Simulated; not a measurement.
Entries from a set of simulations; values are calculated unless marked as measured.

## Relaxing a frame of liquid 80GeO2-20CaO (mol %) from 3000 K (98 atoms)

The cell holds 98 atoms: 28 Ge, 7 Ca and 63 O. Its edges and angles: a = 11.460 Å, b = 11.460 Å, c = 11.460 Å, α = 90.0°, β = 90.0°, γ = 90.0°. 98 atoms (28 Ge, 7 Ca, 63 O) placed at random at 3.67 g/cm^3, melted at 4000 K for 10 ps at fixed volume with the Morse and Coulomb pair potential with partial charges (Pedone, Malavasi, Menziani, Cormack and Segre, J. Phys. Chem. B 110, 11780 (2006)). Snapshot at the end of a hold of 10 ps at 3000 K and fixed volume.; then relaxed.

- method: Kohn-Sham DFT, RPBE, PAW (set soft_2), plane waves
- program: unnamed code
- settings of one run: cutoff 420 eV, 1×1×1 k-mesh, fixed occupations, threads 4, repeats 1×1×1
- cost: 3 runs, 13 min in all on 4 threads of Arm Neoverse V1, shared host (the runs of this entry)
- notes: One k-point samples the zone, so gaps and level spacings can miss the band edges. Between filled and empty levels lie 1.47 eV (at Γ alone); a semilocal functional tends to put such gaps too low. In a disordered cell it changes from sample to sample and from frame to frame.
- energy change in the relaxation: -468.8 meV/atom
- r.m.s. displacement: 0.808 Å
- largest displacement: 1.777 Å
- free energy per atom: -1724.9173 eV/atom
- pressure: 0.2794 GPa
- r.m.s. force component: 0.0122 eV/Å
- spacing of highest filled and lowest empty level: 1.468 eV
- wall time of the 3 DFT runs: 13 min

Relaxation lowers the energy by 469 meV/atom and moves atoms by 0.81 Å r.m.s.; the r.m.s. force component goes from 2.5 to 0.012 eV/Å, the pressure goes from 8.9 to 0.28 GPa. By the final cutoffs 12 of 140 bonded pairs parted and 22 joined. First to last step the energy falls by 45.941 eV; the largest move, 1.78 Å, is that of O85.

[Hosts, paths, dates, database ids (printed as entryN), source tags and the programs' standing remarks are cut or masked in the printed files.]
